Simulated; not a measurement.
# Mg_i (void) (+2) in a 72-atom cell of GaN (P6_3mc)

One charge state (+2) of a interstitial in GaN (P6_3mc), run in a cell of 72 host atoms with 1 Mg put in.

Program: an electronic-structure code. Level of theory: plane-wave PAW DFT, r2SCAN; relaxation and single points of a defect supercell at fixed charge in a uniform background. Results are calculated unless marked as measured.

## (1) Starting point

The cell holds 73 atoms: 36 Ga, 36 N and 1 Mg. Its edges and angles: a = 9.550 Å, b = 9.550 Å, c = 10.368 Å, α = 90.0°, β = 90.0°, γ = 120.0°. It derives from GaN (space group P6_3mc). Nearest the centre at fractional (0.667, 0.667, 0.094): Mg73 at 0.00 Å, N68 at 2.08 Å, Ga70 at 2.08 Å, N60 at 2.08 Å, Ga62 at 2.08 Å, N36 at 2.08 Å, Ga38 at 2.08 Å, N71 at 2.45 Å. The cell carries charge +2.

As a file:

```xyz
73
Lattice="9.5498 0.0000 0.0000 -4.7749 8.2704 0.0000 0.0000 0.0000 10.3677" Properties=species:S:1:pos:R:3 pbc="T T T"
Ga    1.5916    0.9189    2.5873
Ga    0.0000    1.8379    5.1792
N     1.5916    0.9189    4.5405
N     0.0000    1.8379    1.9486
Ga    1.5916    0.9189    7.7711
Ga    0.0000    1.8379   10.3630
N     1.5916    0.9189    9.7243
N     0.0000    1.8379    7.1324
Ga    0.0000    3.6757    2.5873
Ga   -1.5916    4.5947    5.1792
N     0.0000    3.6757    4.5405
N    -1.5916    4.5947    1.9486
Ga    0.0000    3.6757    7.7711
Ga   -1.5916    4.5947   10.3630
N     0.0000    3.6757    9.7243
N    -1.5916    4.5947    7.1324
Ga   -1.5916    6.4325    2.5873
Ga   -3.1833    7.3515    5.1792
N    -1.5916    6.4325    4.5405
N    -3.1833    7.3515    1.9486
Ga   -1.5916    6.4325    7.7711
Ga   -3.1833    7.3515   10.3630
N    -1.5916    6.4325    9.7243
N    -3.1833    7.3515    7.1324
Ga    4.7749    0.9189    2.5873
Ga    3.1833    1.8379    5.1792
N     4.7749    0.9189    4.5405
N     3.1833    1.8379    1.9486
Ga    4.7749    0.9189    7.7711
Ga    3.1833    1.8379   10.3630
N     4.7749    0.9189    9.7243
N     3.1833    1.8379    7.1324
Ga    3.1833    3.6757    2.5873
Ga    1.5916    4.5947    5.1792
N     3.1833    3.6757    4.5405
N     1.5916    4.5947    1.9486
Ga    3.1833    3.6757    7.7711
Ga    1.5916    4.5947   10.3630
N     3.1833    3.6757    9.7243
N     1.5916    4.5947    7.1324
Ga    1.5916    6.4325    2.5873
Ga    0.0000    7.3515    5.1792
N     1.5916    6.4325    4.5405
N     0.0000    7.3515    1.9486
Ga    1.5916    6.4325    7.7711
Ga    0.0000    7.3515   10.3630
N     1.5916    6.4325    9.7243
N     0.0000    7.3515    7.1324
Ga    7.9582    0.9189    2.5873
Ga    6.3665    1.8379    5.1792
N     7.9582    0.9189    4.5405
N     6.3665    1.8379    1.9486
Ga    7.9582    0.9189    7.7711
Ga    6.3665    1.8379   10.3630
N     7.9582    0.9189    9.7243
N     6.3665    1.8379    7.1324
Ga    6.3665    3.6757    2.5873
Ga    4.7749    4.5947    5.1792
N     6.3665    3.6757    4.5405
N     4.7749    4.5947    1.9486
Ga    6.3665    3.6757    7.7711
Ga    4.7749    4.5947   10.3630
N     6.3665    3.6757    9.7243
N     4.7749    4.5947    7.1324
Ga    4.7749    6.4325    2.5873
Ga    3.1833    7.3515    5.1792
N     4.7749    6.4325    4.5405
N     3.1833    7.3515    1.9486
Ga    4.7749    6.4325    7.7711
Ga    3.1833    7.3515   10.3630
N     4.7749    6.4325    9.7243
N     3.1833    7.3515    7.1324
Mg    3.1833    5.5136    0.9720
```

Known beforehand: the electronic dielectric constant, (5.83, 5.83, 6.02), and the static one, (10.10, 10.10, 11.19), computed on the host (DFPT, PBEsol, on the r2SCAN cell), and a cell off the functional's own equilibrium shifts the ionic part.

The cell's shortest repeat is 9.5 Å.

## (2) Relaxing the atoms, r2SCAN

Random displacements of about 0.05 Å break the site symmetry at the start, so that the relaxation can reach a distorted minimum if there is one. Forces are taken at one point at (¼, ¼, ¼). The cell holds 2 electrons fewer than the neutral one, with a uniform background that keeps it neutral on the whole.

Contents of qp2.relax/input.yaml:

```yaml
crystal:
  lattice:
    - [9.54981763, 0.0, 0.0]
    - [-4.77490882, 8.27038467, 0.0]
    - [0.0, 0.0, 10.36766323]
  atoms:
    - { symbol: Ga, position: [0.22222222, 0.11111111, 0.24955312] }
    - { symbol: Ga, position: [0.11111111, 0.22222222, 0.49955312] }
    - { symbol: "N", position: [0.22222222, 0.11111111, 0.43794688] }
    - { symbol: "N", position: [0.11111111, 0.22222222, 0.18794688] }
    - { symbol: Ga, position: [0.22222222, 0.11111111, 0.74955312] }
    - { symbol: Ga, position: [0.11111111, 0.22222222, 0.99955312] }
    - { symbol: "N", position: [0.22222222, 0.11111111, 0.93794688] }
    - { symbol: "N", position: [0.11111111, 0.22222222, 0.68794688] }
    - { symbol: Ga, position: [0.22222222, 0.44444444, 0.24955312] }
    - { symbol: Ga, position: [0.11111111, 0.55555556, 0.49955312] }
    - { symbol: "N", position: [0.22222222, 0.44444444, 0.43794688] }
    - { symbol: "N", position: [0.11111111, 0.55555556, 0.18794688] }
    - { symbol: Ga, position: [0.22222222, 0.44444444, 0.74955312] }
    - { symbol: Ga, position: [0.11111111, 0.55555556, 0.99955312] }
    - { symbol: "N", position: [0.22222222, 0.44444444, 0.93794688] }
    - { symbol: "N", position: [0.11111111, 0.55555556, 0.68794688] }
    - { symbol: Ga, position: [0.22222222, 0.77777778, 0.24955312] }
    - { symbol: Ga, position: [0.11111111, 0.88888889, 0.49955312] }
    - { symbol: "N", position: [0.22222222, 0.77777778, 0.43794688] }
    - { symbol: "N", position: [0.11111111, 0.88888889, 0.18794688] }
    - { symbol: Ga, position: [0.22222222, 0.77777778, 0.74955312] }
    - { symbol: Ga, position: [0.11111111, 0.88888889, 0.99955312] }
    - { symbol: "N", position: [0.22222222, 0.77777778, 0.93794688] }
    - { symbol: "N", position: [0.11111111, 0.88888889, 0.68794688] }
    - { symbol: Ga, position: [0.55555556, 0.11111111, 0.24955312] }
    - { symbol: Ga, position: [0.44444444, 0.22222222, 0.49955312] }
    - { symbol: "N", position: [0.55555556, 0.11111111, 0.43794688] }
    - { symbol: "N", position: [0.44444444, 0.22222222, 0.18794688] }
    - { symbol: Ga, position: [0.55555556, 0.11111111, 0.74955312] }
    - { symbol: Ga, position: [0.44444444, 0.22222222, 0.99955312] }
    - { symbol: "N", position: [0.55555556, 0.11111111, 0.93794688] }
    - { symbol: "N", position: [0.44444444, 0.22222222, 0.68794688] }
    - { symbol: Ga, position: [0.55555556, 0.44444444, 0.24955312] }
    - { symbol: Ga, position: [0.44444444, 0.55555556, 0.49955312] }
    - { symbol: "N", position: [0.55555556, 0.44444444, 0.43794688] }
    - { symbol: "N", position: [0.44444444, 0.55555556, 0.18794688] }
    - { symbol: Ga, position: [0.55555556, 0.44444444, 0.74955312] }
    - { symbol: Ga, position: [0.44444444, 0.55555556, 0.99955312] }
    - { symbol: "N", position: [0.55555556, 0.44444444, 0.93794688] }
    - { symbol: "N", position: [0.44444444, 0.55555556, 0.68794688] }
    - { symbol: Ga, position: [0.55555556, 0.77777778, 0.24955312] }
    - { symbol: Ga, position: [0.44444444, 0.88888889, 0.49955312] }
    - { symbol: "N", position: [0.55555556, 0.77777778, 0.43794688] }
    - { symbol: "N", position: [0.44444444, 0.88888889, 0.18794688] }
    - { symbol: Ga, position: [0.55555556, 0.77777778, 0.74955312] }
    - { symbol: Ga, position: [0.44444444, 0.88888889, 0.99955312] }
    - { symbol: "N", position: [0.55555556, 0.77777778, 0.93794688] }
    - { symbol: "N", position: [0.44444444, 0.88888889, 0.68794688] }
    - { symbol: Ga, position: [0.88888889, 0.11111111, 0.24955312] }
    - { symbol: Ga, position: [0.77777778, 0.22222222, 0.49955312] }
    - { symbol: "N", position: [0.88888889, 0.11111111, 0.43794688] }
    - { symbol: "N", position: [0.77777778, 0.22222222, 0.18794688] }
    - { symbol: Ga, position: [0.88888889, 0.11111111, 0.74955312] }
    - { symbol: Ga, position: [0.77777778, 0.22222222, 0.99955312] }
    - { symbol: "N", position: [0.88888889, 0.11111111, 0.93794688] }
    - { symbol: "N", position: [0.77777778, 0.22222222, 0.68794688] }
    - { symbol: Ga, position: [0.88888889, 0.44444444, 0.24955312] }
    - { symbol: Ga, position: [0.77777778, 0.55555556, 0.49955312] }
    - { symbol: "N", position: [0.88888889, 0.44444444, 0.43794688] }
    - { symbol: "N", position: [0.77777778, 0.55555556, 0.18794688] }
    - { symbol: Ga, position: [0.88888889, 0.44444444, 0.74955312] }
    - { symbol: Ga, position: [0.77777778, 0.55555556, 0.99955312] }
    - { symbol: "N", position: [0.88888889, 0.44444444, 0.93794688] }
    - { symbol: "N", position: [0.77777778, 0.55555556, 0.68794688] }
    - { symbol: Ga, position: [0.88888889, 0.77777778, 0.24955312] }
    - { symbol: Ga, position: [0.77777778, 0.88888889, 0.49955312] }
    - { symbol: "N", position: [0.88888889, 0.77777778, 0.43794688] }
    - { symbol: "N", position: [0.77777778, 0.88888889, 0.18794688] }
    - { symbol: Ga, position: [0.88888889, 0.77777778, 0.74955312] }
    - { symbol: Ga, position: [0.77777778, 0.88888889, 0.99955312] }
    - { symbol: "N", position: [0.88888889, 0.77777778, 0.93794688] }
    - { symbol: "N", position: [0.77777778, 0.88888889, 0.68794688] }
    - { symbol: Mg, position: [0.666667, 0.666667, 0.09375] }
  host:
    repeats: [3, 3, 2]
    atoms:
      - { symbol: Ga, position: [0.66666667, 0.33333333, 0.49910624] }
      - { symbol: Ga, position: [0.33333333, 0.66666667, 0.99910624] }
      - { symbol: "N", position: [0.66666667, 0.33333333, 0.87589376] }
      - { symbol: "N", position: [0.33333333, 0.66666667, 0.37589376] }
total_charge: 2
basis:
  ecutwfc: 500
  xc_grid: 2
hamiltonian:
  xc: r2scan
  pseudopotentials: { kind: paw, paw: { folder: soft_1 } }
kpoints:
  mp_grid: { grid: [1, 1, 1], shift: [0.25, 0.25, 0.25] }
scf:
  occupations: { method: fixed }
  max_iter: 80
output:
  forces: true
  charged_corrections:
    epsilon: [5.83, 5.83, 6.02]
    static_epsilon: [10.1, 10.1, 11.19]
    defect_position: [0.666667, 0.666667, 0.09375]
relax:
  f_tol: 0.02
  max_steps: 80
  random_displacement: { amplitude: 0.05, seed: 1712 }
checkpoint:
  write: "../qp2.relax.run"
  compress: false
  write_wavefunctions: true
  write_every: 100000
```

Started as:

```
> dft run input.yaml --threads 4 --pin off --max-ram 15073MiB --backend cpu --events-out ev --progress --plain --runs-dir out
```

Numbers of over 12 decimals in the logs are rounded to 6 here.

The program printed:

```text
[... repeated set-up lines and file paths are left out, and long positions are rounded to six places ...]
Engine: dft, aarch64-unknown-linux-gnu
Pseudopotentials: kind: paw
Pseudopotential: Ga, paw, valence charge 13, recommended cutoff 500 eV (meta_gga), soft_1/Ga.paw
Pseudopotential: N, paw, valence charge 5, recommended cutoff 500 eV (meta_gga), soft_1/N.paw
Pseudopotential: Mg, paw, valence charge 10, recommended cutoff 500 eV (meta_gga), soft_1/Mg.paw
Functional definition: r2SCAN
  parameter k0 = 0.174
  parameter k1 = 0.065
  parameter a1 = 4.9479
  exchange = r2scan_x(k0 = k0, k1 = k1, a1 = a1)
  correlation = r2scan_c
Crystal: 73 atoms, lattice volume = 818.845 Å³
Basis set: ecut = 500 eV, 20899 PW (Γ), exchange–correlation on 144×144×160 points (8 copies of the dense FFT grid, shifted against one another)
Bands: 401, of which v1, the nominal top of the filled ones, is band 328 counted from 1 (327 counted from 0)
Symmetry: 1 space group operations
k-points: 1
Non-local potential: Ga, projectors of the file, l = 0: 2, l = 1: 2, l = 2: 3, l = 3: 1
Non-local potential: N, projectors of the file, l = 0: 2, l = 1: 2, l = 2: 1
Non-local potential: Mg, projectors of the file, l = 0: 3, l = 1: 2, l = 2: 1
PAW form: soft (Blöchl's): semilocal exchange-correlation on the pseudo side does not see the compensation charge
PAW frozen core: Ga, regenerated for the run's functional (the file was generated under x = pbe(κ = 0.804, μ = 0.219515), c = pbe(β = 0.066725))
PAW frozen core: N, regenerated for the run's functional (the file was generated under x = pbe(κ = 0.804, μ = 0.219515), c = pbe(β = 0.066725))
PAW frozen core: Mg, regenerated for the run's functional (the file was generated under x = pbe(κ = 0.804, μ = 0.219515), c = pbe(β = 0.066725))
PAW one-centre angular grid: Ga, 590 points (default); XC on 160 Gauss nodes
PAW one-centre angular grid: N, 302 points (default); XC on 160 Gauss nodes
PAW one-centre angular grid: Mg, 302 points (default); XC on 224 Gauss nodes
Initial density: superposition of atomic densities (chi_scale 0.1, normalization cell, long waves kept (reshape's long-wave potential 0.28 eV rms))
Initial wavefunctions: pseudopotential atomic-orbital guess
Functional: x = r2scan, c = r2scan; τ floored in thin density (d = 2e-4 eV/Å³)
SCF iter   1: F=—  HF=-152313.297525 eV  |F-HF|=—  |Δ(HF+E_count)|=         —  Δρ=1.23e-1  dr2=9.35e1  dr2_τ=9.86e0  ethr=3.10e-3  ⟨swp⟩=5.0  Hψ=1157  notcnv=0  defer=71
preconditioner: auto → Resta (q_TF=auto, 2.629 Å⁻¹)  ε∞=4.3  [insulator: Δε(μ)=3.627 eV  Ē_g=18.076 eV  n_scr=236 (ndim 8)  ℏωp=33.0 eV  f_vac=0.000  ε∞_Penn≈4.3]
SCF iter   2: F=—  HF=-152292.137470 eV  |F-HF|=—  |Δ(HF+E_count)|=    2.12e1  Δρ=5.42e-2  dr2=1.41e1  dr2_τ=1.25e0  ethr=3.10e-3  ⟨swp⟩=3.0  Hψ=769  notcnv=0  defer=71
SCF iter   3: F=—  HF=-152292.709725 eV  |F-HF|=—  |Δ(HF+E_count)|=   5.72e-1  Δρ=1.79e-2  dr2=2.16e0  dr2_τ=1.54e-1  ethr=2.15e-3  ⟨swp⟩=3.0  Hψ=447  notcnv=0  defer=71
SCF iter   4: F=—  HF=-152292.556843 eV  |F-HF|=—  |Δ(HF+E_count)|=   1.53e-1  Δρ=4.48e-3  dr2=1.02e-1  dr2_τ=5.70e-3  ethr=3.29e-4  ⟨swp⟩=3.0  Hψ=768  notcnv=0  defer=68
SCF iter   5: F=—  HF=-152292.618678 eV  |F-HF|=—  |Δ(HF+E_count)|=   6.18e-2  Δρ=1.85e-3  dr2=2.71e-2  dr2_τ=3.90e-3  ethr=1.55e-5  ⟨swp⟩=3.0  Hψ=662  notcnv=0  defer=71
SCF iter   6: F=—  HF=-152292.609526 eV  |F-HF|=—  |Δ(HF+E_count)|=   9.15e-3  Δρ=4.33e-4  dr2=1.51e-3  dr2_τ=7.45e-5  ethr=4.14e-6  ⟨swp⟩=3.0  Hψ=661  notcnv=0  defer=71
SCF iter   7: F=—  HF=-152292.609920 eV  |F-HF|=—  |Δ(HF+E_count)|=   3.94e-4  Δρ=1.54e-4  dr2=1.38e-4  dr2_τ=1.29e-5  ethr=2.31e-7  ⟨swp⟩=2.0  Hψ=731  notcnv=0  defer=71
SCF iter   8: F=—  HF=-152292.610050 eV  |F-HF|=—  |Δ(HF+E_count)|=   1.30e-4  Δρ=6.17e-5  dr2=2.69e-5  dr2_τ=2.35e-6  ethr=2.10e-8  ⟨swp⟩=2.0  Hψ=658  notcnv=0  defer=71
SCF iter   9: F=-152292.610056 eV  HF=-152292.610056 eV  |F-HF|=7.55e-7  |Δ(HF+E_count)|=   6.52e-6  Δρ=1.98e-5  dr2=3.04e-6  dr2_τ=2.70e-7  ethr=1.52e-9  ⟨swp⟩=4.0  Hψ=1282  notcnv=0
SCF 1 converged in 9 iterations: F = -152292.610056 eV  dr2 = 3.04e-6
  greatest PAW one-centre occupation: 1.000 electrons in one spin orbital (limit 2), on the Mg atom at site 72 (counted from 0), in its partial waves of l = 0
relax step   1: F+E_penalty+E_count = -152292.61005555 eV  Δ(F+E_penalty+E_count) = +0.000e0 eV  max|allowed force component| = 7.306e0 eV/Å  Δτ_max = 0.0000 Å  (9 SCF iters, dr2 threshold 1.00e-5 eV, accepted)
[...]
relax step   2: F+E_penalty+E_count = -152296.99595988 eV  Δ(F+E_penalty+E_count) = -4.386e0 eV  max|allowed force component| = 2.429e0 eV/Å  Δτ_max = 0.1950 Å  (7 SCF iters, dr2 threshold 1.00e-4 eV, accepted)
relax step   3: F+E_penalty+E_count = -152297.83325699 eV  Δ(F+E_penalty+E_count) = -8.373e-1 eV  max|allowed force component| = 4.412e-1 eV/Å  Δτ_max = 0.1222 Å  (6 SCF iters, dr2 threshold 1.00e-4 eV, accepted)
relax step   4: F+E_penalty+E_count = -152297.85531230 eV  Δ(F+E_penalty+E_count) = -2.206e-2 eV  max|allowed force component| = 1.279e-1 eV/Å  Δτ_max = 0.0484 Å  (5 SCF iters, dr2 threshold 1.22e-5 eV, accepted)
relax step   5: F+E_penalty+E_count = -152297.85847230 eV  Δ(F+E_penalty+E_count) = -3.160e-3 eV  max|allowed force component| = 3.628e-2 eV/Å  Δτ_max = 0.0178 Å  (6 SCF iters, dr2 threshold 1.02e-6 eV, accepted)
relax step   6: F+E_penalty+E_count = -152297.85808391 eV  Δ(F+E_penalty+E_count) = +3.884e-4 eV  max|allowed force component| = 2.739e-2 eV/Å  Δτ_max = 0.0058 Å  (6 SCF iters, rejected (line search))
[...]
relax step   7: F+E_penalty+E_count = -152297.85880765 eV  Δ(F+E_penalty+E_count) = -3.354e-4 eV  max|allowed force component| = 7.969e-3 eV/Å  Δτ_max = 0.0028 Å  (6 SCF iters, accepted)
NSCF: frozen V_eff on 1 k-points
the band table was solved once a step of the walk had ended and its energy, with any forces and stress, was formed, with the checks that follow a solve (1534 applications of the Hamiltonian). They found nothing against the state; [...]
iter 1 solved again at ethr=4.60e-12 eV; its pass at ethr=3.10e-3 eV (dr2=3.02e-8 eV) is discarded
SCF iter   1: F=—  HF=-152297.858808 eV  |F-HF|=—  |Δ(HF+E_count)|=         —  Δρ=2.33e-6  dr2=3.03e-8  dr2_τ=2.16e-9  ethr=4.60e-12  ⟨swp⟩=3.0  Hψ=1439  notcnv=0
SCF iter   2: F=-152297.858808 eV  HF=-152297.858808 eV  |F-HF|=1.16e-8  |Δ(HF+E_count)|=   1.38e-8  Δρ=1.34e-6  dr2=9.50e-9  dr2_τ=3.79e-10  ethr=4.60e-12  ⟨swp⟩=4.0  Hψ=1079  notcnv=0
SCF 8 converged in 2 iterations: F = -152297.858808 eV  dr2 = 9.50e-9
NSCF: frozen V_eff on 1 k-points
the band table was solved once a step of the walk had ended and its energy, with any forces and stress, was formed, with the checks that follow a solve (1128 applications of the Hamiltonian). They found nothing against the state; [...]
SCF converged after 2 iterations
Free energy (F): -152297.858808 eV
Harris-Foulkes:  -152297.858808 eV  (|F-HF|=1.16e-8)
Internal energy: -152297.858808 eV  (E = F + TS)
E sigma→0 (E₀):  -152297.858808 eV
Fermi energy:    9.357706 eV
--- Per-component energies (eV) ---
  E_band       = -750.314094
  E_kinetic    = 8712.792422
  E_local      = -52121.417761  (includes V_loc(G=0)·N_el)
  E_nonlocal   = -1717.751569
  E_hartree    = 32742.827495
  E_xc         = -4183.733893
  E_vxc        = -5059.212329  (∫ρ·V_xc dr)
  E_paw        = -77390.247963  (= ΣΔE_a)
  E_vpaw       = -16326.039928  (= ΣTr[D̂ρ^β])
  E_aug_tail   = 0.000953  (compensation charges beyond the density's cutoff)
  E_vtau       = 275.659290  (kinetic-family band-sum trace: ∫τ·v_τ [+ j·A + Jᵃ·Aᵃ] dr)
  E_ewald      = -58315.727598
  E_core_change = -24.600893  (= ΣΔE_core)
  E_smearing   = -0.000000  (= −TS)
  E_closure    = -0.000000  (closes the sum)
  E_deformation_potential = 36.779802  (in the stress; not in F)
  Σ components = -152297.858808   (vs F -152297.858808, Δ=0.00e0)
--- Forces (eV/Å), atoms counted from 1 ---
  atom   1  Ga     0.00067877    -0.00017752    -0.00008400
  atom   2  Ga    -0.00057916    -0.00059221     0.00032914
  [... 33 atoms left out ...]
  atom  36  N      0.00703482     0.00166775    -0.00076784
  [... 1 atom left out ...]
  atom  38  Ga     0.00342334    -0.00171075    -0.00360059
  [... 2 atoms left out ...]
  atom  41  Ga     0.00147922    -0.00044105    -0.00057892
  [... 18 atoms left out ...]
  atom  60  N     -0.00506984     0.00301800     0.00053477
  [... 1 atom left out ...]
  atom  62  Ga    -0.00153049     0.00025275    -0.00740430
  [... 2 atoms left out ...]
  atom  65  Ga    -0.00309029     0.00155324    -0.00005032
  [... 2 atoms left out ...]
  atom  68  N      0.00162573    -0.00794653     0.00021490
  [... 1 atom left out ...]
  atom  70  Ga     0.00126024    -0.00183143    -0.00341342
  atom  71  N     -0.00337748    -0.00205644     0.00628923
  [... 1 atom left out ...]
  atom  73  Mg    -0.00438574     0.00257004    -0.00285695
  max |Σ_I F_I| component: 1.57e-3 eV/Å
--- Charged-cell corrections in eV (Makov–Payne, q = +2.000 e, ε = [10.100, 10.100, 11.190]) ---
  F (periodic)     = -152297.858808  (uncorrected; the corrections below are reported, never added to it)
  E_corr1          = +0.839508  (monopole, q²α_M/2ε̄L, of the cell on which ε is isotropic)
  F Makov-Payne    = -152297.019300  (F + E_corr1; no measured alignment; for a localised charge, not one spread in a band: unchecked)
  no potential alignment in this run, which stands beside a crystal: run the host's input off dft write-host-input, and read the two finished runs by dft place-levels (neither reads a slab, a wire or a sheet, whose cell leaves a vacuum)
--- Band table (eV) ---
  k-point 0: bands = ["-67.8741", "-33.0180", "-32.9990", "-32.9977", [... 393 left out ...] "18.7492", "18.8876", "18.9747", "19.1127"]
--- Relaxed structure (7 steps of the walk, 6 accepted, 0 SCFs on fresh bases) ---
  F+E_penalty+E_count = -152297.85880765 eV   max|allowed force component| = 7.969e-3 eV/Å
  atoms:
    - { symbol: Ga, position: [0.222224, 0.110148, 0.251720] }
    - { symbol: Ga, position: [0.111004, 0.221415, 0.497746] }
    [... 33 atoms left out ...]
    - { symbol: N, position: [0.447442, 0.556485, 0.185850] }
    [... 1 atom left out ...]
    - { symbol: Ga, position: [0.420092, 0.543241, 0.986251] }
    [... 2 atoms left out ...]
    - { symbol: Ga, position: [0.549048, 0.783382, 0.259732] }
    [... 18 atoms left out ...]
    - { symbol: N, position: [0.775909, 0.556395, 0.185789] }
    [... 1 atom left out ...]
    - { symbol: Ga, position: [0.789178, 0.543171, 0.986029] }
    [... 2 atoms left out ...]
    - { symbol: Ga, position: [0.901632, 0.783420, 0.259758] }
    [... 2 atoms left out ...]
    - { symbol: N, position: [0.775944, 0.884954, 0.185845] }
    [... 1 atom left out ...]
    - { symbol: Ga, position: [0.789188, 0.912291, 0.986252] }
    - { symbol: N, position: [0.883317, 0.774734, 0.942777] }
    [... 1 atom left out ...]
    - { symbol: Mg, position: [0.666497, 0.665887, 0.097935] }
```

Wall time 4 min (4 threads of Arm Neoverse V1, shared host); peak memory 2.8 GiB; 15 min of CPU time.

Relaxation path:

```tsv
step	energy less that of the first step (eV)	largest force component (eV/Å)
1	0.0000	7.3055
2	-4.3859	2.4287
3	-5.2232	0.4412
4	-5.2453	0.1279
5	-5.2484	0.0363
6	-5.2480	0.0274
7	-5.2488	0.0080
```

Relaxation step 6 was tried and not accepted.

The atoms that moved most (Å, from the sites as typed, ahead of the random displacement, the mean shift of all atoms taken out):

```tsv
atom	dx	dy	dz	length
Ga70	-0.003	0.199	-0.143	0.245
Ga38	-0.174	-0.097	-0.143	0.245
Ga62	0.168	-0.097	-0.146	0.243
Ga65	0.095	0.052	0.100	0.148
Ga33	0.002	-0.108	0.100	0.147
Ga41	-0.089	0.052	0.100	0.143
N15	-0.089	-0.051	-0.063	0.121
N55	-0.001	0.103	-0.063	0.121
```

The largest force component ends at 0.0080 eV/Å, within the tolerance of 0.02 eV/Å. The energy fell by 5.25 eV, counted from the randomly displaced start.

Neighbours of Mg73 at the end:

```tsv
atom	distance (Å)
N60	2.027
N36	2.028
N68	2.028
Ga62	2.338
Ga70	2.344
Ga38	2.344
N71	2.409
N39	2.409
N47	2.416
```

[end of part 1 of 2]

[Logs are printed without paths, hosts, clocks, repeated set-up lines and the standing remarks that a program may print on its own settings, such as how far it seeks lower states.]

[Hosts, paths, dates, database ids (printed as entryN), source tags and the programs' standing remarks are cut or masked in the printed files.]

[A defect's name tells the site on which it was built; relaxed atoms can leave that site.]

[For some hosts the program warned that the k-mesh of the response run may be too coarse for force constants and the static dielectric constant; such warnings are not shown here.]
